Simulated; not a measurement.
## From PBEsol to G0W0: In2Te5 (layers cut from the bulk crystal)

How far does one-shot GW move the PBEsol gap of In2Te5 (layers cut from the bulk crystal)?

Calculated with an electronic-structure code; PBEsol, then G0W0 on it, plane waves, PAW.

This is a report of a sequence of runs, with most program output left out.

## 1. The structure

The cell holds 7 atoms: 5 Te and 2 In. Its edges and angles: a = 4.348 Å, b = 8.770 Å, c = 35.400 Å, α = 90.0°, β = 90.0°, γ = 75.7°. It derives from In2Te5. Vacuum lies along c.

As a file:

```cif
data_structure
_symmetry_space_group_name_H-M 'P 1'
_symmetry_Int_Tables_number 1
_cell_length_a 4.3480
_cell_length_b 8.7701
_cell_length_c 35.4000
_cell_angle_alpha 90.000
_cell_angle_beta 90.000
_cell_angle_gamma 75.668
_cell_volume 1307.87
loop_
_atom_site_label
_atom_site_type_symbol
_atom_site_fract_x
_atom_site_fract_y
_atom_site_fract_z
_atom_site_occupancy
Te1 Te 0.76757 0.46513 0.44212 1
Te2 Te 0.02112 0.97527 0.45138 1
In3 In 0.62442 0.76991 0.46847 1
Te4 Te 0.33040 0.38857 0.49970 1
In5 In 0.00809 0.00642 0.53282 1
Te6 Te 0.60993 0.80108 0.54983 1
Te7 Te 0.84299 0.31261 0.55788 1
```

The start is a generated structure, not a measured one. At the settings of the band run the largest force is still 0.07 eV/Å. Spin-orbit coupling is left out unless a step names it. The Coulomb interaction is cut off across the vacuum.

## 2. Relaxation

Gaps follow bond lengths, so the structure is brought to rest first.

This step: DFT, PBEsol-D3(BJ), plane waves, PAW; PAW set soft_1.

input.yaml

```yaml
crystal:
  lattice:
    - [4.3480003671, 0.0, 0.0]
    - [2.1709282202, 8.4971283626, 0.0]
    - [0.0, 0.0, 35.4]
  atoms:
    - { symbol: Te, position: [0.767573, 0.46512995, 0.4421152847] }
    - { symbol: Te, position: [0.02111837, 0.9752725, 0.4513786874] }
    - { symbol: In, position: [0.62442464, 0.76990815, 0.4684718642] }
    - { symbol: Te, position: [0.33039983, 0.38856743, 0.4996978549] }
    - { symbol: In, position: [0.00809204, 0.00641588, 0.5328234258] }
    - { symbol: Te, position: [0.60993045, 0.80107803, 0.5498276967] }
    - { symbol: Te, position: [0.84299499, 0.31261325, 0.5578847153] }
  periodic: [true, true, false]
kpoints:
  mp_grid: { grid: [6, 2, 1] }
hamiltonian:
  xc: pbesol
  dispersion: d3bj
  pseudopotentials: { kind: paw, paw: { folder: soft_1 }, xc_functional: pbe }
scf:
  occupations: { method: fermi_dirac, width: 0.02 }
relax:
  f_tol: 0.01
  max_steps: 100
  cell: {}
```

Launch:

```sh
> dft run input.yaml --threads 8 --pin off --max-ram 17510MiB --backend cpu --events-out ev --progress --plain --runs-dir out
```

Wall time 80 s (8 threads of Arm Neoverse V1, shared host); peak memory 2.7 GiB; 9 min of CPU time.

Relaxation path:

```
step  energy less that of the first step (eV)  largest force component (eV/Å)  volume (Å³)
   1                                   0.0000                          0.3049      1307.87
   2                                  -0.0683                          0.4614      1257.15
   3                                  -0.1360                          0.1211      1233.33
   4                                  -0.1314                          0.3699      1205.79
   5                                  -0.1579                          0.0556      1211.31
   6                                  -0.1564                          0.0874      1199.33
   7                                  -0.1631                          0.0224      1202.41
   8                                  -0.1634                          0.0358      1200.65
   9                                  -0.1636                          0.0013      1200.54
 10*                                  -0.1605                          0.0014      1200.54
```

Relaxation steps marked * repeat the geometry before them on a plane-wave basis chosen anew for their cell, so energy and pressure can jump there. Relaxation steps 4, 6 were tried and not accepted.

```csv
cell as run,before,after,change
a (Å),4.348,4.229,-2.7 %
b (Å),8.770,8.282,-5.6 %
γ (°),75.67,75.55,-0.2 %
```

The atoms that moved most (Å, along periodic axes as changes of fractional coordinates times the final cell, across vacuum about the mean position):

```
atom      dx      dy      dz  length
 Te7   0.043   0.123   0.043   0.137
 Te1   0.036  -0.131  -0.020   0.137
 Te6  -0.018  -0.097  -0.033   0.104
 Te2   0.015   0.102   0.012   0.104
 Te4  -0.066  -0.001   0.022   0.070
 In5  -0.008   0.024  -0.022   0.034
 In3  -0.001  -0.019  -0.002   0.019
```

## 3. The PBEsol band structure

Levels along a band path, at the cheap level, show where the edges lie and whether the meshes to come will hold them.

This step: DFT, PBEsol, plane waves, PAW; PAW set soft_1.

The cell differs from the one that the last finished run ended in (c 35.400 → 31.500 Å).

input.yaml

```yaml
crystal:
  lattice:
    - [4.228487683, -0.0116396108, 0.0]
    - [2.0885094771, 8.0144874126, 0.0]
    - [0.0, 0.0, 31.5]
  atoms:
    - { symbol: Te, position: [0.7840247173, 0.4488648215, 0.4339600375] }
    - { symbol: Te, position: [0.0182698143, 0.9879904907, 0.4453697112] }
    - { symbol: In, position: [0.6253592229, 0.7675202704, 0.4641463237] }
    - { symbol: Te, position: [0.31490829, 0.3883867409, 0.4999985192] }
    - { symbol: In, position: [0.0046794644, 0.0093588637, 0.535814166] }
    - { symbol: Te, position: [0.6116453762, 0.7889277517, 0.5545930285] }
    - { symbol: Te, position: [0.8456464348, 0.3279362512, 0.5660399625] }
  periodic: [true, true, false]
kpoints:
  mp_grid: { grid: [6, 2, 1] }
  band_path:
    path: [[0, 0, 0], [0.5, 0, 0], [0.5, 0.5, 0], [0, 0.5, 0], [0, 0, 0]]
    npoints: 10
hamiltonian:
  xc: pbesol
  pseudopotentials: { kind: paw, paw: { folder: soft_1 }, xc_functional: pbe }
scf:
  occupations: { method: fermi_dirac, width: 0.02 }
  n_extra_bands: 6
output:
  eigenvalues: true
  forces: true
  stress: true
  write_density: true
  write_potential: true
  elf: true
  volumetric_format: npy
```

The job ended after 29 s (8 threads; peak memory 3.7 GiB; 3.6 min of CPU time).

Numbers from this step:

```
filled bands                    : 53
gap                             : 1.071 eV
valence top at                  : Y
conduction bottom at            : Γ
least direct gap                : 1.335 eV
cell height                     : 31.50 Å
thickness between outer atoms   : 4.161 Å
ionisation potential (top face) : 4.933 eV
electron affinity (top face)    : 3.862 eV
```

The gap is indirect, with the least direct gap 0.26 eV higher.

Electronic bands along the path, in eV, zero at the top of the highest nominally filled band:

```csv
point,band 50,band 51,band 52,band 53,band 54,band 55,band 56,band 57
Γ,-0.70,-0.55,-0.54,-0.26,1.07,1.35,1.49,2.07
halfway,-1.21,-0.89,-0.44,-0.32,1.66,1.91,2.15,2.61
X,-1.55,-1.05,-1.04,-0.87,1.56,1.97,2.22,2.83
halfway,-1.47,-1.15,-1.14,-0.89,1.87,1.91,2.12,2.80
S,-1.56,-1.10,-1.04,-0.87,1.53,1.96,2.21,2.83
halfway,-1.29,-1.17,-0.82,-0.29,1.81,2.18,2.52,2.60
Y,-0.95,-0.83,-0.30,0.00,1.36,1.62,2.06,2.61
halfway,-0.86,-0.83,-0.39,-0.15,1.24,1.50,2.06,2.13
Γ,-0.70,-0.55,-0.54,-0.26,1.07,1.35,1.49,2.07
```

ELF in the ca plane at fractional y = 0.009, with atoms of Te and In within 0.2 Å of it. It is the smooth field of the valence electrons, not physical close to the nuclei.

Ten even steps from '0' (0.00) to '9' (0.76), each cell a mean:
```
00000000000000147997311368421002332000000000
00000000000000136898644677423223321000000000
00000000000000013689877775222333321000000000
00000000000000001245676532112344421000000000
00000000000000000001122110012345432100000000
00000000000000000000111100002345432100000000
00000000000000000124555421012344431000000000
00000000000000012578887763222333321000000000
00000000000000125899765676323333321000000000
00000000000000137997422478432012331000000000
00000000000000147997200268420002332000000000
```
Columns run along c (16.0 Å, from fractional 0.20 to 0.71 of the cell), rows up along a (4.2 Å). Atoms in or near the plane, at fractional coordinates: Te at (0.45, 0.02), In at (0.54, 0.00).

Valence density in the ca plane at fractional y = 0.009, with atoms of Te and In within 0.2 Å of it. It is the smooth field of the valence electrons, not physical close to the nuclei.

Values in units of 1e0 e/Å³, 6 rows by 16 columns, each cell a mean:
```
0.0 0.0 0.0 0.0 0.0 0.0 0.1 3.1 2.7 0.3 3.5 1.8 0.1 0.0 0.0 0.0
0.0 0.0 0.0 0.0 0.0 0.0 0.0 0.3 0.3 0.1 0.3 0.2 0.0 0.0 0.0 0.0
0.0 0.0 0.0 0.0 0.0 0.0 0.0 0.1 0.1 0.0 0.1 0.1 0.0 0.0 0.0 0.0
0.0 0.0 0.0 0.0 0.0 0.0 0.0 0.1 0.1 0.1 0.1 0.1 0.0 0.0 0.0 0.0
0.0 0.0 0.0 0.0 0.0 0.0 0.1 0.7 0.6 0.2 0.7 0.4 0.0 0.0 0.0 0.0
0.0 0.0 0.0 0.0 0.0 0.0 0.2 5.4 4.8 0.4 5.2 2.7 0.1 0.0 0.0 0.0
```
Columns run along c (16.0 Å, from fractional 0.20 to 0.71 of the cell), rows up along a (4.2 Å). Atoms in or near the plane, at fractional coordinates: Te at (0.45, 0.02), In at (0.54, 0.00).

## 4. The quasiparticle correction

G0W0 replaces the xc potential by the self-energy, built once from these orbitals. Only a window of levels is corrected, while the sums run over the empty bands that the input names. This step takes PAW set soft_1 files.

This step: G0W0 on PBEsol, plane waves, PAW; PAW set soft_1.

input.yaml, the sections that differ from step 3:

```yaml
kpoints:
  mp_grid: { grid: [4, 2, 1] }
scf:
  occupations: { method: fixed }
  convergence: { dr2_threshold: 1.0e-10 }
gw:
  n_empty_bands: 857
  ecut_chi: 50.0
  qp_bands: [v2, c2]
  qp_kpoints: band_edges
  screening: { model: contour_deformation }
# crystal, hamiltonian: as in step 3
# output: removed
```

Wall time 14 min (8 threads); peak memory 12 GiB; 1.6 h of CPU time.

This step gave:

| Quantity | Value |
| --- | --- |
| bands summed | 910 |
| plane waves in the screening matrix | 875 |
| q-points in the mesh | 8 |
| G0W0 gap on the mesh | 1.873 eV |
| k of the valence top | 0, -0.5, 0 |
| k of the conduction bottom | 0, 0, 0 |
| starting gap on the mesh | 1.075 eV |
| Z at the valence top | 0.7166 |
| Z at the conduction bottom | 0.7298 |
| least direct G0W0 gap on the computed points | 2.099 eV |

The gap on the mesh goes from 1.07 eV to 1.87 eV, a correction of +0.80 eV. Between the two edge states, bare exchange in place of the xc potential would open the gap by 5.07 eV, and correlation takes back 4.27 eV.

Limits: finite bands, cutoff and mesh; coarse mesh for a sheet; no spin-orbit coupling. v1 is the top filled band, c1 the lowest empty one. Levels before and after the correction, in eV, zero at the valence-band top of each column:

```csv
,conduction bottom,valence top
Kohn-Sham,1.07,0.00
G0W0,1.87,0.00
```

|  | level | occupation | energy (eV) |
| --- | --- | --- | --- |
| Kohn-Sham | Γ v2 | 2 | -0.530 |
| Kohn-Sham | Γ v1 | 2 | -0.258 |
| Kohn-Sham | Γ c1 | 0 | 1.075 |
| Kohn-Sham | Γ c2 | 0 | 1.359 |
| Kohn-Sham | (0 -0.5 0) v2 | 2 | -0.277 |
| Kohn-Sham | (0 -0.5 0) v1 | 2 | 0.000 |
| Kohn-Sham | (0 -0.5 0) c1 | 0 | 1.358 |
| Kohn-Sham | (0 -0.5 0) c2 | 0 | 1.626 |
| G0W0 | Γ v2 | 2 | -0.440 |
| G0W0 | Γ v1 | 2 | -0.226 |
| G0W0 | Γ c1 | 0 | 1.873 |
| G0W0 | Γ c2 | 0 | 2.249 |
| G0W0 | (0 -0.5 0) v2 | 2 | -0.192 |
| G0W0 | (0 -0.5 0) v1 | 2 | 0.000 |
| G0W0 | (0 -0.5 0) c1 | 0 | 2.170 |
| G0W0 | (0 -0.5 0) c2 | 0 | 2.519 |

The parts of the quasiparticle energy at the two band edges (eV; QP = start + Σx + Σc − Vxc):

| run | edge | start | Σx | Σc | Vxc | Z | QP |
| --- | --- | --- | --- | --- | --- | --- | --- |
| G0W0 | valence top | -4.92 | -15.59 | 1.52 | -13.82 | 0.72 | -5.16 |
| G0W0 | conduction bottom | -3.84 | -9.62 | -2.75 | -12.92 | 0.73 | -3.29 |

## 5. What spin-orbit coupling does to the gap

The many-body steps leave out spin-orbit coupling, so its effect is taken from a two-component run, with twice the bands.

This step: DFT, PBEsol with spin-orbit coupling, plane waves, PAW; PAW set soft_1.

Changes to input.yaml since step 4:

```diff
@@ -15,14 +15,18 @@
 kpoints:
-  mp_grid: { grid: [4, 2, 1] }
+  mp_grid: { grid: [6, 2, 1] }
+  band_path:
+    path: [[0.0, 0.0, 0.0], [0.5, 0.0, 0.0], [0.5, 0.5, 0.0], [0.0, 0.5, 0.0]]
+    npoints: 1
 hamiltonian:
   xc: pbesol
-  pseudopotentials: { kind: paw, paw: { folder: soft_1 }, xc_functional: pbe }
+  pseudopotentials: { kind: paw_fr, paw: { folder: soft_1 }, xc_functional: pbe }
 scf:
-  occupations: { method: fixed }
-  convergence: { dr2_threshold: 1.0e-10 }
-gw:
-  n_empty_bands: 857
-  ecut_chi: 50.0
-  qp_bands: [v2, c2]
-  qp_kpoints: band_edges
-  screening: { model: contour_deformation }
+  occupations: { method: fermi_dirac, width: 0.02 }
+  n_extra_bands: 12
+magnetization:
+  noncollinear: true
+  spin_orbit: true
+output:
+  eigenvalues: true
+  forces: true
+  stress: true
```

Wall time 2 min (8 threads); peak memory 12 GiB; 15 min of CPU time.

Numbers from this step:

```yaml
gap: 1.019 eV
valence_top_at: Y
conduction_bottom_at: Γ
least_direct_gap: 1.211 eV
cell_height: 31.50 Å
thickness_between_outer_atoms: 4.161 Å
ionisation_potential_top_face: 4.897 eV
electron_affinity_top_face: 3.878 eV
```

The gap stands −0.05 eV against PBEsol.

With spin-orbit coupling the PBEsol gap goes from 1.071 eV to 1.019 eV, a change of −0.052 eV, read at the same corners and edge points and on the mesh. Added to the G0W0 gap, 1.873 eV, it gives 1.821 eV.

## 6. What came out

| Quantity | Value |
| --- | --- |
| PBEsol gap | 1.07 eV, indirect |
| G0W0 gap on the mesh | 1.87 eV, from k = (0.000, -0.500, 0.000) to k = Γ |
| with the spin-orbit change | 1.82 eV |
| GW settings | 4×2×1 mesh, 857 empty bands, screening to 50 eV, PAW set soft_1 files |
| known limits | not at the basis limit; coarse mesh for a sheet |

**Reading.** G0W0 changes the gap by +0.80 eV, from 1.07 eV to 1.87 eV on the mesh: the valence edge shifts by −0.25 eV and the conduction edge by +0.55 eV on the run's own scale; in a sheet such absolute shifts are far from their band limit. Z is 0.72 and 0.73 at the edges, as usual for well-defined quasiparticles. The GW step took 14 min, about 28 times the 29 s of the PBEsol step. The run is at finite bands, cutoff and mesh; with a second rung (412 bands and 28 eV gave 1.85 eV, 910 bands and 50 eV 1.87 eV), a line in one over the bands estimates the limit at 1.89 eV on this mesh. The mesh in the plane is coarse for a sheet; gap and any exciton binding can still move on denser ones.

[Paths, hosts, dates, memory and timing lines, banners, echoed tables and standing remarks are left out of the program output.]

[Logs are printed without paths, hosts, clocks, repeated set-up lines and the standing remarks that a program may print on its own settings, such as how far it seeks lower states.]

[Runs of the session that timed out or met a known fault of the program may be left out.]

[Cells called generated may have been cut or substituted from an entry of the Crystallography Open Database or the Materials Project.]

[Hosts, paths, dates, database ids (printed as entryN), source tags and the programs' standing remarks are cut or masked in the printed files.]
